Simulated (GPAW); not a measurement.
## Cost against accuracy in the optics of CuI (Marshite)

Settings are changed, step by step, from a base run on CuI (Marshite). The cell comes from an older database entry, whose edges can differ from later determinations, mostly by under a per cent.

Program: GPAW 26.7.0. Level of theory: DFT, PBE, plane-wave PAW (GPAW data sets), scalar-relativistic, RPA, optical limit. Results are calculated unless marked as measured.

This is a report of a sequence of runs, with most program output left out.

The database entry behind the starting cell differs from later determinations by our own check (about 0.15 % long (mineral sample)), so it need not match the best structure at ambient conditions.

## (1) The structure

The structure is cubic, space group F-43m (No. 216). The conventional cell has a = 6.063 Å, b = 6.063 Å, c = 6.063 Å, α = 90.00°, β = 90.00°, γ = 90.00°. Nearest to I lie 4 Cu at 2.63 Å. Cu has 4 I at 2.63 Å nearest. Farther neighbours and most contacts between anions are not listed.

Coordinates:

```
I Cu
1.0
     0.00000    3.03150    3.03150
     3.03150    0.00000    3.03150
     3.03150    3.03150    0.00000
I Cu
1 1
Direct
  0.00000 0.00000 0.00000
  0.75000 0.75000 0.75000
```

## (2) Bands for the response

At the fixed density, many empty bands are solved on the mesh of the response, since the spectrum sums over them.

This step: DFT, PBE, plane-wave PAW (GPAW data sets), scalar-relativistic, bands at fixed density (GPAW 26.7.0).

The input, nscf.py:

```python
from ase.dft.bandgap import bandgap
from gpaw import GPAW, FermiDirac

calc = GPAW('gs.gpw').fixed_density(kpts={'size': (10, 10, 10), 'gamma': True}, nbands=57, convergence={'bands': 51},
                                    occupations=FermiDirac(0.001), txt='nscf.txt')
print('gap (eV)', bandgap(calc, output=None)[0])
print('direct gap (eV)', bandgap(calc, direct=True, output=None)[0])
print('top band over the Fermi level (eV)', min(calc.get_eigenvalues(kpt=k)[50] for k in range(len(calc.get_ibz_k_points()))) - calc.get_fermi_level())
calc.write('full.gpw', mode='all')
```

Command:

```bash
$ OMP_NUM_THREADS=1 python nscf.py
```

The job ended after 4.3 min (1 thread of Intel Xeon at 2.50GHz (Skylake/Cascade Lake), shared host; peak memory 0.22 GiB).

Numbers from this step:

```
gap on the k-mesh      : 1.137 eV
direct gap on the mesh : 1.137 eV
```

## (3) Dielectric function, RPA

Local fields let the induced charge screen the field inside the cell, which as a rule lowers ε, most along directions where the density is uneven.

This step: DFT, PBE, plane-wave PAW (GPAW data sets), scalar-relativistic, RPA, optical limit (GPAW 26.7.0).

The input, df.py:

```python
from gpaw.response.df import DielectricFunction

df = DielectricFunction('full.gpw', frequencies={'type': 'nonlinear', 'domega0': 0.03, 'omega2': 8},
                        ecut=50,
                        eta=0.15,
                        nbands=51,
                        txt='df.txt')
for direction in ['x']:
    df.get_dielectric_function(xc='RPA', direction=direction, filename=f'df_{direction}.csv')
```

Command:

```bash
$ OMP_NUM_THREADS=1 python df.py
```

Elapsed: 45 s, on 1 thread; peak memory 0.31 GiB.

Numbers from this step:

* electronic dielectric constant ε∞, mean over x, y and z (by symmetry where fewer were run): 6.090

The Im ε, E ∥ x has structure finer than the step of the table below, so its rows give means over 0.5 eV, whole bins alone (the curve runs from 0 to 14.0 eV). Peaks (eV: height): 3.34: 4.58, 4.65: 6.90, 7.32: 7.51.

Sum at mesh points, not converged in k; values under the direct gap are tails of Lorentzian lines. Table of Im ε, E ∥ x by photon energy; means over each step:

```csv
photon energy (eV),"Im ε, E ∥ x"
0.5,0.0848
1.0,0.481
1.5,0.880
2.0,1.35
2.5,2.19
3.0,3.55
3.5,3.74
4.0,4.85
4.5,6.44
5.0,4.21
5.5,4.04
6.0,5.55
6.5,5.77
7.0,6.96
7.5,5.79
8.0,2.85
8.5,2.91
9.0,2.81
9.5,3.15
10.0,2.55
10.5,2.09
11.0,1.48
11.5,1.20
12.0,1.24
12.5,1.10
13.0,1.02
13.5,0.931
```

## (4) Scissors of 0.4 eV

The gap is opened by hand; the transitions move up and the static response falls.

Changes to df.py since step 3:

```diff
@@ -6,2 +6,3 @@
                         nbands=51,
+                        eshift=0.4,
                         txt='df.txt')
```

Command:

```bash
$ OMP_NUM_THREADS=1 python df.py
```

Elapsed: 49 s, on 1 thread; peak memory 0.31 GiB.

Read-outs, printed or worked out from the files:

```
electronic dielectric constant ε∞, mean over x, y and z (by symmetry where fewer were run) : 5.665
main peak of Im epsilon, first axis                                                        : 7.717 eV
```

The Im ε has structure finer than the step of the table below, so its rows give means over 0.5 eV, whole bins alone (the curve runs from 0 to 14.0 eV). Peaks (eV: height): base run 3.34: 4.58, 4.65: 6.90, 7.32: 7.51; scissors of 0.4 eV 3.76: 4.58, 5.03: 6.90, 7.73: 7.53.

The runs together. Table of Im ε by photon energy; means over each step:

```csv
photon energy (eV),base run,scissors of 0.4 eV
0.5,0.0848,0.0445
1.0,0.481,0.135
1.5,0.880,0.569
2.0,1.35,1.07
2.5,2.19,1.42
3.0,3.55,2.57
3.5,3.74,3.71
4.0,4.85,3.52
4.5,6.44,5.47
5.0,4.21,6.25
5.5,4.04,3.91
6.0,5.55,4.27
6.5,5.77,5.80
7.0,6.96,5.88
7.5,5.79,7.14
8.0,2.85,4.97
8.5,2.91,2.76
9.0,2.81,2.95
9.5,3.15,2.84
10.0,2.55,3.15
10.5,2.09,2.41
11.0,1.48,2.01
11.5,1.20,1.40
12.0,1.24,1.18
12.5,1.10,1.27
13.0,1.02,1.07
13.5,0.931,1.00
```

ε∞ goes from 6.09 to 5.66, at about the same cost with the bands' step included (this step alone took 49 s, against 45 s).

## (5) Scissors of 0.8 eV

A scissors shift moves all empty bands up rigidly, as a cheap stand-in for the quasiparticle correction.

Changes to df.py since step 4:

```diff
@@ -6,3 +6,3 @@
                         nbands=51,
-                        eshift=0.4,
+                        eshift=0.8,
                         txt='df.txt')
```

Command:

```bash
$ OMP_NUM_THREADS=1 python df.py
```

Elapsed: 46 s, on 1 thread; peak memory 0.31 GiB.

This step gave:

- electronic dielectric constant ε∞, mean over x, y and z (by symmetry where fewer were run): 5.325
- main peak of Im epsilon, first axis: 8.114 eV

The Im ε has structure finer than the step of the table below, so its rows give means over 0.5 eV, whole bins alone (the curve runs from 0 to 14.0 eV). Peaks (eV: height): base run 3.34: 4.58, 4.65: 6.90, 7.32: 7.51; scissors of 0.8 eV 4.16: 4.59, 5.47: 6.89, 8.09: 7.53.

The runs together. The Im ε by photon energy; means over each step:

```csv
photon energy (eV),base run,scissors of 0.8 eV
0.5,0.0848,0.0291
1.0,0.481,0.0702
1.5,0.880,0.191
2.0,1.35,0.627
2.5,2.19,1.20
3.0,3.55,1.59
3.5,3.74,2.93
4.0,4.85,3.84
4.5,6.44,3.46
5.0,4.21,5.92
5.5,4.04,5.91
6.0,5.55,3.79
6.5,5.77,4.58
7.0,6.96,5.91
7.5,5.79,6.16
8.0,2.85,7.15
8.5,2.91,4.15
9.0,2.81,2.75
9.5,3.15,2.94
10.0,2.55,2.90
10.5,2.09,3.11
11.0,1.48,2.31
11.5,1.20,1.89
12.0,1.24,1.36
12.5,1.10,1.18
13.0,1.02,1.27
13.5,0.931,1.06
```

ε∞ goes from 6.09 to 5.32, at about the same cost with the bands' step included (this step alone took 46 s, against 45 s).

## (6) Scissors of 1.2 eV

Changes to df.py since step 5:

```diff
@@ -6,3 +6,3 @@
                         nbands=51,
-                        eshift=0.8,
+                        eshift=1.2,
                         txt='df.txt')
```

Command:

```bash
$ OMP_NUM_THREADS=1 python df.py
```

It took 49 s on 1 thread; peak memory 0.31 GiB.

Numbers from this step:

```
electronic dielectric constant ε∞, mean over x, y and z (by symmetry where fewer were run) : 5.041
main peak of Im epsilon, first axis                                                        : 8.515 eV
```

The Im ε has structure finer than the step of the table below, so its rows give means over 0.5 eV, whole bins alone (the curve runs from 0 to 14.0 eV). Peaks (eV: height): base run 3.34: 4.58, 4.65: 6.90, 7.32: 7.51; scissors of 1.2 eV 4.56: 4.59, 5.87: 6.89, 8.52: 7.56.

The runs together. Table of Im ε by photon energy; means over each step:

```csv
photon energy (eV),base run,scissors of 1.2 eV
0.5,0.0848,0.0209
1.0,0.481,0.0469
1.5,0.880,0.0910
2.0,1.35,0.276
2.5,2.19,0.674
3.0,3.55,1.31
3.5,3.74,1.77
4.0,4.85,3.17
4.5,6.44,3.94
5.0,4.21,3.72
5.5,4.04,6.18
6.0,5.55,5.42
6.5,5.77,3.79
7.0,6.96,4.93
7.5,5.79,5.90
8.0,2.85,6.46
8.5,2.91,6.97
9.0,2.81,3.52
9.5,3.15,2.81
10.0,2.55,2.89
10.5,2.09,3.01
11.0,1.48,2.98
11.5,1.20,2.24
12.0,1.24,1.76
12.5,1.10,1.31
13.0,1.02,1.19
13.5,0.931,1.24
```

ε∞ goes from 6.09 to 5.04, at about the same cost with the bands' step included (this step alone took 49 s, against 45 s).

## (7) Scissors of 1.6 eV

Changes to df.py since step 6:

```diff
@@ -6,3 +6,3 @@
                         nbands=51,
-                        eshift=1.2,
+                        eshift=1.6,
                         txt='df.txt')
```

Command:

```bash
$ OMP_NUM_THREADS=1 python df.py
```

Run time: 45 s. Hardware: 1 thread; peak memory 0.31 GiB.

Numbers from this step:

```
electronic dielectric constant ε∞, mean over x, y and z (by symmetry where fewer were run) : 4.800
main peak of Im epsilon, first axis                                                        : 8.913 eV
```

The Im ε has structure finer than the step of the table below, so its rows give means over 0.5 eV, whole bins alone (the curve runs from 0 to 14.0 eV). Peaks (eV: height): base run 3.34: 4.58, 4.65: 6.90, 7.32: 7.51; scissors of 1.6 eV 4.93: 4.58, 6.23: 6.91, 8.89: 7.58.

The runs together. Im ε against photon energy; means over each step:

```csv
photon energy (eV),base run,scissors of 1.6 eV
0.5,0.0848,0.0159
1.0,0.481,0.0344
1.5,0.880,0.0604
2.0,1.35,0.111
2.5,2.19,0.400
3.0,3.55,0.747
3.5,3.74,1.37
4.0,4.85,1.95
4.5,6.44,3.38
5.0,4.21,3.92
5.5,4.04,4.24
6.0,5.55,6.39
6.5,5.77,4.81
7.0,6.96,3.90
7.5,5.79,5.28
8.0,2.85,5.85
8.5,2.91,6.74
9.0,2.81,6.55
9.5,3.15,3.12
10.0,2.55,2.89
10.5,2.09,2.85
11.0,1.48,3.13
11.5,1.20,2.80
12.0,1.24,2.20
12.5,1.10,1.63
13.0,1.02,1.26
13.5,0.931,1.23
```

ε∞ goes from 6.09 to 4.80, at about the same cost with the bands' step included (this step alone took 45 s, against 45 s).

## (8) Scissors of 2 eV

Changes to df.py since step 7:

```diff
@@ -6,3 +6,3 @@
                         nbands=51,
-                        eshift=1.6,
+                        eshift=2.0,
                         txt='df.txt')
```

Command:

```bash
$ OMP_NUM_THREADS=1 python df.py
```

Run time: 46 s. Hardware: 1 thread; peak memory 0.31 GiB.

Numbers from this step:

```
electronic dielectric constant ε∞, mean over x, y and z (by symmetry where fewer were run) : 4.591
main peak of Im epsilon, first axis                                                        : 9.315 eV
```

The Im ε has structure finer than the step of the table below, so its rows give means over 0.5 eV, whole bins alone (the curve runs from 0 to 14.0 eV). Peaks (eV: height): base run 3.34: 4.58, 4.65: 6.90, 7.32: 7.51; scissors of 2 eV 5.37: 4.58, 6.66: 6.91, 9.28: 7.56.

The runs together. Table of Im ε by photon energy; means over each step:

```csv
photon energy (eV),base run,scissors of 2 eV
0.5,0.0848,0.0125
1.0,0.481,0.0265
1.5,0.880,0.0445
2.0,1.35,0.0722
2.5,2.19,0.135
3.0,3.55,0.517
3.5,3.74,0.907
4.0,4.85,1.37
4.5,6.44,2.21
5.0,4.21,3.58
5.5,4.04,3.76
6.0,5.55,4.87
6.5,5.77,6.46
7.0,6.96,4.25
7.5,5.79,4.07
8.0,2.85,5.58
8.5,2.91,5.82
9.0,2.81,7.02
9.5,3.15,5.87
10.0,2.55,2.89
10.5,2.09,2.95
11.0,1.48,2.85
11.5,1.20,3.20
12.0,1.24,2.62
12.5,1.10,2.15
13.0,1.02,1.52
13.5,0.931,1.23
```

ε∞ goes from 6.09 to 4.59, at about the same cost with the bands' step included (this step alone took 46 s, against 45 s).

## (9) The ladder

Times include the step that made the bands; memory is that of the last step alone.

Times are for 1 thread of Intel Xeon at 2.50GHz (Skylake/Cascade Lake), shared host. The runs compared:

```csv
no.,run,"electronic dielectric constant ε∞, mean over x, y and z (by symmetry where fewer were run)",time,memory (GiB)
1,"dielectric function, RPA",6.090,5 min,0.31
2,scissors of 0.4 eV,5.665,5.1 min,0.31
3,scissors of 0.8 eV,5.325,5 min,0.31
4,scissors of 1.2 eV,5.041,5.1 min,0.31
5,scissors of 1.6 eV,4.800,5 min,0.31
6,scissors of 2 eV,4.591,5 min,0.31
```

## (10) What came out

```yaml
electronic_dielectric_constant_eps_infinity_mean_over_x_y_and_z_by_symmetry_where_fewer_were_run_rpa: 6.09
```

**Reading.** ε∞ moves most in “scissors of 2 eV” (-25 %), “scissors of 1.6 eV” (-21 %) and “scissors of 1.2 eV” (-17 %). On the mesh the gap is 1.14 eV and the least direct gap 1.14 eV. Across the runs of step 9 the electronic dielectric constant ε∞, mean over x, y and z (by symmetry where fewer were run) runs from 4.59 (scissors of 2 eV) to 6.09 (dielectric function, RPA). Excitons and phonon-assisted transitions are missing; PBE gaps are as a rule too small, which pulls the onset down and ε∞ up. Spin-orbit coupling is left out although heavy atoms are present. In this version of GPAW the matrix elements of the optical limit are incomplete, which can lower ε − 1 by up to a tenth where first-row anions or d states rule, and shift it by more in d metals. In the base run the sum runs over mesh points 0.18 Å⁻¹ apart with no interpolation, so peaks are partly noise of the mesh; over so small a direct gap single mesh points weigh heavily, so ε∞, n and their changes from run to run can be far off.

[Machine, clock and banner lines and Python warnings are left out of the logs.]

[Logs are printed without paths, hosts, clocks, repeated set-up lines and the standing remarks that a program may print on its own settings, such as how far it seeks lower states.]

[Hosts, paths, dates, database ids (printed as entryN), source tags and the programs' standing remarks are cut or masked in the printed files.]
